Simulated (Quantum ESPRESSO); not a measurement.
## AgBr (Fm-3m): a volume series of phonon spectra

Aim: how the vibrations of AgBr shift with volume, and the expansion that follows.

Experimental results on record:
- volume expansion coefficient 102.3 1e-6/K near room temperature (given in “Descriptors for thermal expansion in solids”, 2017, arXiv:1701.03966)

Method: DFT PBE, scalar-relativistic, plane waves, GBRV ultrasoft pseudopotentials, in Quantum ESPRESSO 7.5.

The database entry behind the starting cell differs from later determinations by our own check (about 0.6 % short of the room-temperature cell), so it need not match the best structure at ambient conditions.

## 1. Starting point

It takes space group Fm-3m (No. 225, cubic). Conventional cell: a = 5.740 Å, b = 5.740 Å, c = 5.740 Å, α = 90.00°, β = 90.00°, γ = 90.00°. Nearest to Ag lie 6 Br at 2.87 Å. Nearest to Br lie 6 Ag at 2.87 Å. Farther neighbours and most contacts between anions are not listed.

## 2. A first coarse run

A cheap single point shows whether the cell is a metal or an insulator and how far it is from rest; that sets the k-mesh and the occupations of what follows.

Input file probe.in:

```
 &control
    calculation='scf',
    prefix='x',
    outdir='./tmp',
    pseudo_dir='./pseudo',
    tprnfor=.true.,
    tstress=.true.,
    verbosity='high',
 /
 &system
    ibrav=0,
    nat=2,
    ntyp=2,
    ecutwfc=40.0,
    ecutrho=240.0,
    occupations='smearing',
    smearing='gaussian',
    degauss=0.01,
 /
 &electrons
    conv_thr=1.0d-07,
    mixing_beta=0.7,
    electron_maxstep=100,
 /
ATOMIC_SPECIES
 Ag    107.8682  Ag.upf
 Br     79.9040  Br.upf
CELL_PARAMETERS angstrom
     0.000000000    2.870150000    2.870150000
     2.870150000    0.000000000    2.870150000
     2.870150000    2.870150000    0.000000000
ATOMIC_POSITIONS crystal
 Ag     0.000000000   0.000000000   0.000000000
 Br     0.500000000   0.500000000   0.500000000
K_POINTS automatic
 6 6 6 0 0 0
```

The run is started by

```bash
OMP_NUM_THREADS=1 mpirun -n 4 pw.x -nk 4 -in probe.in > probe.out
```

The program printed:

```text
Program PWSCF v.7.5

     This program is part of the open-source Quantum ESPRESSO suite
     for quantum simulation of materials; please cite
         "P. Giannozzi et al., J. Phys.:Condens. Matter 21 395502 (2009);
         "P. Giannozzi et al., J. Phys.:Condens. Matter 29 465901 (2017);
         "P. Giannozzi et al., J. Chem. Phys. 152 154105 (2020);
     in publications or presentations arising from this work. More details at

     Message from routine setup:
     using ibrav=0 with symmetry is DISCOURAGED, use correct ibrav instead

     G-vector sticks info
     --------------------
     sticks:   dense  smooth     PW     G-vecs:    dense   smooth      PW
     Sum         967     649    199                19987    10969    1917

     Using Slab Decomposition

     bravais-lattice index     =            0
     lattice parameter (alat)  =       7.6704  a.u.
     unit-cell volume          =     319.1100 (a.u.)^3
     number of atoms/cell      =            2
     number of atomic types    =            2
     number of electrons       =        26.00
     number of Kohn-Sham states=           17
     kinetic-energy cutoff     =      40.0000  Ry
     charge density cutoff     =     240.0000  Ry
     scf convergence threshold =      1.0E-07
     mixing beta               =       0.7000
     number of iterations used =            8  plain     mixing
     Exchange-correlation=  SLA  PW   PBX  PBC
                           (   1   4   3   4   0   0   0)

     celldm(1)=   7.670408  celldm(2)=   0.000000  celldm(3)=   0.000000
     celldm(4)=   0.000000  celldm(5)=   0.000000  celldm(6)=   0.000000

     crystal axes: (cart. coord. in units of alat)
               a(1) = (   0.000000   0.707107   0.707107 )
               a(2) = (   0.707107   0.000000   0.707107 )
               a(3) = (   0.707107   0.707107   0.000000 )

     reciprocal axes: (cart. coord. in units 2 pi/alat)
               b(1) = ( -0.707107  0.707107  0.707107 )
               b(2) = (  0.707107 -0.707107  0.707107 )
               b(3) = (  0.707107  0.707107 -0.707107 )

     PseudoPot. # 1 for Ag read from file:
     ./pseudo/Ag.upf
     Pseudo is Ultrasoft + core correction, Zval = 19.0
     Using radial grid of  887 points,  6 beta functions with:
                l(1) =   0
                l(2) =   0
                l(3) =   1
                l(4) =   1
                l(5) =   2
                l(6) =   2
     Q(r) pseudized with  6 coefficients,  rinner =    1.300   1.300   1.300
                                                       1.300   1.300

     PseudoPot. # 2 for Br read from file:
     ./pseudo/Br.upf
     Pseudo is Ultrasoft + core correction, Zval =  7.0
     Using radial grid of  879 points,  6 beta functions with:
                l(1) =   0
                l(2) =   0
                l(3) =   1
                l(4) =   1
                l(5) =   2
                l(6) =   2
     Q(r) pseudized with  8 coefficients,  rinner =    1.100   1.100   1.100
                                                       1.100   1.100

     atomic species   valence    mass     pseudopotential
     Ag               19.00   107.86820     Ag( 1.00)
     Br                7.00    79.90400     Br( 1.00)

     48 Sym. Ops., with inversion, found

                                    s                        frac. trans.

      isym =  1     identity

 cryst.   s( 1) = (     1          0          0      )
                  (     0          1          0      )
                  (     0          0          1      )

 cart.    s( 1) = (  1.0000000 -0.0000000  0.0000000 )
                  ( -0.0000000  1.0000000  0.0000000 )
                  ( -0.0000000  0.0000000  1.0000000 )

      isym =  2     180 deg rotation - cart. axis [0,0,1]

 cryst.   s( 2) = (     0          1         -1      )
                  (     1          0         -1      )
                  (     0          0         -1      )

 cart.    s( 2) = ( -1.0000000  0.0000000  0.0000000 )
                  (  0.0000000 -1.0000000  0.0000000 )
                  (  0.0000000 -0.0000000  1.0000000 )

      isym =  3     180 deg rotation - cart. axis [0,1,0]

 cryst.   s( 3) = (     0         -1          1      )
                  (     0         -1          0      )
                  (     1         -1          0      )

 cart.    s( 3) = ( -1.0000000 -0.0000000 -0.0000000 )
                  (  0.0000000  1.0000000 -0.0000000 )
                  (  0.0000000  0.0000000 -1.0000000 )

      isym =  4     180 deg rotation - cart. axis [1,0,0]

 cryst.   s( 4) = (    -1          0          0      )
                  (    -1          0          1      )
                  (    -1          1          0      )

 cart.    s( 4) = (  1.0000000  0.0000000 -0.0000000 )
                  ( -0.0000000 -1.0000000 -0.0000000 )
                  ( -0.0000000 -0.0000000 -1.0000000 )

      isym =  5     180 deg rotation - cart. axis [1,1,0]

 cryst.   s( 5) = (    -1          0          1      )
[...]
cart.    s( 5) = ( -0.0000000  1.0000000 -0.0000000 )
[...]
isym =  6     180 deg rotation - cart. axis [1,-1,0]

 cryst.   s( 6) = (     0         -1          0      )
[...]
cart.    s( 6) = (  0.0000000 -1.0000000 -0.0000000 )
[...]
isym =  7      90 deg rotation - cart. axis [0,0,-1]

 cryst.   s( 7) = (     0          1          0      )
[...]
cart.    s( 7) = (  0.0000000  1.0000000  0.0000000 )
[...]
isym =  8      90 deg rotation - cart. axis [0,0,1]

 cryst.   s( 8) = (     1          0         -1      )
[...]
cart.    s( 8) = ( -0.0000000 -1.0000000  0.0000000 )
[...]
isym =  9     180 deg rotation - cart. axis [1,0,1]

 cryst.   s( 9) = (    -1          1          0      )
[...]
cart.    s( 9) = (  0.0000000  0.0000000  1.0000000 )
[...]
isym = 10     180 deg rotation - cart. axis [-1,0,1]

 cryst.   s(10) = (     0          0         -1      )
[...]
cart.    s(10) = ( -0.0000000  0.0000000 -1.0000000 )
[...]
isym = 11      90 deg rotation - cart. axis [0,1,0]

 cryst.   s(11) = (     0          0          1      )
[...]
cart.    s(11) = ( -0.0000000 -0.0000000  1.0000000 )
[...]
isym = 12      90 deg rotation - cart. axis [0,-1,0]

 cryst.   s(12) = (     1         -1          0      )
[...]
1.0000   1.0000   1.0000   1.0000   1.0000   0.0000   0.0000   0.0000
     0.0000

          k = 0.2357 0.2357-0.2357 (  1362 PWs)   bands (ev):

   -81.9367 -45.4549 -45.4540 -45.4540  -6.5470   3.4604   4.2410   4.2410
     5.6362   5.6362   5.9640   7.8351   7.8351  11.7053  14.8710  15.6764
    15.6764

     occupation numbers
     1.0000   1.0000   1.0000   1.0000   1.0000   1.0000   1.0000   1.0000
     1.0000   1.0000   1.0000   1.0000   1.0000   0.0000   0.0000   0.0000
     0.0000

          k =-0.3536-0.3536 0.3536 (  1380 PWs)   bands (ev):

   -81.9367 -45.4555 -45.4543 -45.4543  -6.4262   2.9346   4.0297   4.0297
     5.7160   5.7160   6.0580   8.2072   8.2072  11.9464  14.8040  14.9805
    14.9805

     occupation numbers
     1.0000   1.0000   1.0000   1.0000   1.0000   1.0000   1.0000   1.0000
     1.0000   1.0000   1.0000   0.9999   0.9999   0.0000   0.0000   0.0000
     0.0000

          k = 0.2357 0.0000-0.0000 (  1371 PWs)   bands (ev):

[...]
17.6082

     occupation numbers
[...]
0.0000

          k = 0.3536 0.1179-0.1179 (  1360 PWs)   bands (ev):

[...]
16.9475

     occupation numbers
[...]
0.0000

          k =-0.2357-0.4714 0.4714 (  1356 PWs)   bands (ev):

[...]
16.1096

     occupation numbers
[...]
0.0000

          k =-0.1179-0.3536 0.3536 (  1367 PWs)   bands (ev):

[...]
15.8113

     occupation numbers
[...]
0.0000

          k = 0.0000-0.2357 0.2357 (  1370 PWs)   bands (ev):

[...]
occupation numbers
[...]
k = 0.4714 0.0000-0.0000 (  1351 PWs)   bands (ev):

[...]
occupation numbers
[...]
k =-0.1179-0.5893 0.5893 (  1358 PWs)   bands (ev):

[...]
occupation numbers
[...]
k =-0.0000-0.4714 0.4714 (  1360 PWs)   bands (ev):

[...]
occupation numbers
[...]
k =-0.7071 0.0000 0.0000 (  1362 PWs)   bands (ev):

[...]
19.2787

     occupation numbers
[...]
0.0000

          k =-0.2357-0.4714 0.7071 (  1370 PWs)   bands (ev):

[...]
16.8857

     occupation numbers
[...]
0.0000

          k =-0.1179-0.3536 0.5893 (  1372 PWs)   bands (ev):

   -81.9367 -45.4553 -45.4546 -45.4544  -6.3809   3.6377   4.1793   4.2120
     5.6708   5.7350   5.9806   6.5232   7.1943  12.2967  14.1762  16.0462
    16.3984

     occupation numbers
     1.0000   1.0000   1.0000   1.0000   1.0000   1.0000   1.0000   1.0000
     1.0000   1.0000   1.0000   1.0000   1.0000   0.0000   0.0000   0.0000
     0.0000

          k =-0.7071 0.2357 0.0000 (  1368 PWs)   bands (ev):

   -81.9367 -45.4551 -45.4547 -45.4546  -6.3738   4.0655   4.1993   4.5274
     5.8194   5.8266   5.8289   5.9007   6.5725  11.2221  15.4804  16.4192
    16.4878

     occupation numbers
     1.0000   1.0000   1.0000   1.0000   1.0000   1.0000   1.0000   1.0000
     1.0000   1.0000   1.0000   1.0000   1.0000   0.0000   0.0000   0.0000
     0.0000

     the Fermi energy is     8.5703 ev

!    total energy              =    -342.51327364 Ry
     estimated scf accuracy    <          8.1E-09 Ry
     smearing contrib. (-TS)   =      -0.00000035 Ry
     internal energy E=F+TS    =    -342.51327329 Ry

     The total energy is F=E-TS. E is the sum of the following terms:
     one-electron contribution =    -192.60296032 Ry
     hartree contribution      =     105.28880595 Ry
     xc contribution           =     -55.18589722 Ry
     ewald contribution        =    -200.01322170 Ry

     convergence has been achieved in   8 iterations

     Forces acting on atoms (cartesian axes, Ry/au):

     atom    1 type  1   force =     0.00000000    0.00000000   -0.00000000
     atom    2 type  2   force =    -0.00000000   -0.00000000    0.00000000
     The non-local contrib.  to forces
     atom    1 type  1   force =    -0.00000000   -0.00000000    0.00000000
     atom    2 type  2   force =     0.00000000    0.00000000   -0.00000000
     The ionic contribution  to forces
     atom    1 type  1   force =     0.00000000    0.00000000    0.00000000
     atom    2 type  2   force =     0.00000000   -0.00000000    0.00000000
     The local contribution  to forces
     atom    1 type  1   force =     0.00000000    0.00000000    0.00000000
     atom    2 type  2   force =    -0.00000000   -0.00000000   -0.00000000
     The core correction contribution to forces
     atom    1 type  1   force =     0.00000000   -0.00000000    0.00000000
     atom    2 type  2   force =    -0.00000000    0.00000000   -0.00000000
     The Hubbard contrib.    to forces
     atom    1 type  1   force =     0.00000000    0.00000000    0.00000000
     atom    2 type  2   force =     0.00000000    0.00000000    0.00000000
     The SCF correction term to forces
     atom    1 type  1   force =     0.00000000   -0.00000000    0.00000000
     atom    2 type  2   force =     0.00000000   -0.00000000   -0.00000000

     Total force =     0.000000     Total SCF correction =     0.000000

     Computing stress (Cartesian axis) and pressure

          total   stress  (Ry/bohr**3)                   (kbar)     P=       18.19
   0.00012363  -0.00000000  -0.00000000           18.19       -0.00       -0.00
  -0.00000000   0.00012363  -0.00000000           -0.00       18.19       -0.00
  -0.00000000  -0.00000000   0.00012363           -0.00       -0.00       18.19

     kinetic stress (kbar)  23353.34     -0.00     -0.00
                               -0.00  23353.34     -0.00
                                0.00     -0.00  23353.34

     local   stress (kbar)  -4121.38      0.00      0.00
                                0.00  -4121.38      0.00
                                0.00      0.00  -4121.38

     nonloc. stress (kbar)    747.73     -0.00     -0.00
                               -0.00    747.73     -0.00
                               -0.00     -0.00    747.73

     hartree stress (kbar)  16178.87     -0.00     -0.00
                               -0.00  16178.87     -0.00
                               -0.00     -0.00  16178.87

     exc-cor stress (kbar)   4568.57     -0.00      0.00
                               -0.00   4568.57     -0.00
                                0.00     -0.00   4568.57

     corecor stress (kbar)  -9974.54     -0.00      0.00
                               -0.00  -9974.54     -0.00
                                0.00     -0.00  -9974.54

     ewald   stress (kbar) -30734.40      0.00      0.00
                                0.00 -30734.40      0.00
                                0.00      0.00 -30734.40

     hubbard stress (kbar)      0.00      0.00      0.00
                                0.00      0.00      0.00
                                0.00      0.00      0.00

     DFT-D   stress (kbar)      0.00      0.00      0.00
[...]
XDM     stress (kbar)      0.00      0.00      0.00
[...]
dft-nl  stress (kbar)      0.00      0.00      0.00
                                0.00      0.00      0.00
                                0.00      0.00      0.00

     TS-vdW  stress (kbar)      0.00      0.00      0.00
                                0.00      0.00      0.00
                                0.00      0.00      0.00

     MDB     stress (kbar)      0.00      0.00      0.00
                                0.00      0.00      0.00
                                0.00      0.00      0.00

     3D-RISM stress (kbar)      0.00      0.00      0.00
                                0.00      0.00      0.00
                                0.00      0.00      0.00

     Writing all to output data dir ./tmp/x.save/ :
     XML data file, charge density, pseudopotentials, collected wavefunctions

   JOB DONE.
```

Wall time 2.7 s (4 MPI ranks of Intel Xeon 6975P-C (Granite Rapids), shared host); 9.9 s of CPU time.

This step gave:

```yaml
volume_per_atom: 23.64 Å³
pressure: 1.819 GPa
gap_on_the_k_mesh: 0.6704 eV
```

The start is under 1.8 GPa at this level and looks like an insulator or semiconductor on this mesh.

(Part 1 of 8 ends here.)

[Logs are printed without paths, hosts, clocks, repeated set-up lines and the standing remarks that a program may print on its own settings, such as how far it seeks lower states.]

[Hosts, paths, dates, database ids (printed as entryN), source tags and the programs' standing remarks are cut or masked in the printed files.]

[A step with changed settings may run another functional than the one named; its input shows which.]

[Pressures of single members of a volume series are the stress at the run's cutoff; with an incomplete basis they can lie off −dE/dV of the same runs, and they are not shown converged.]
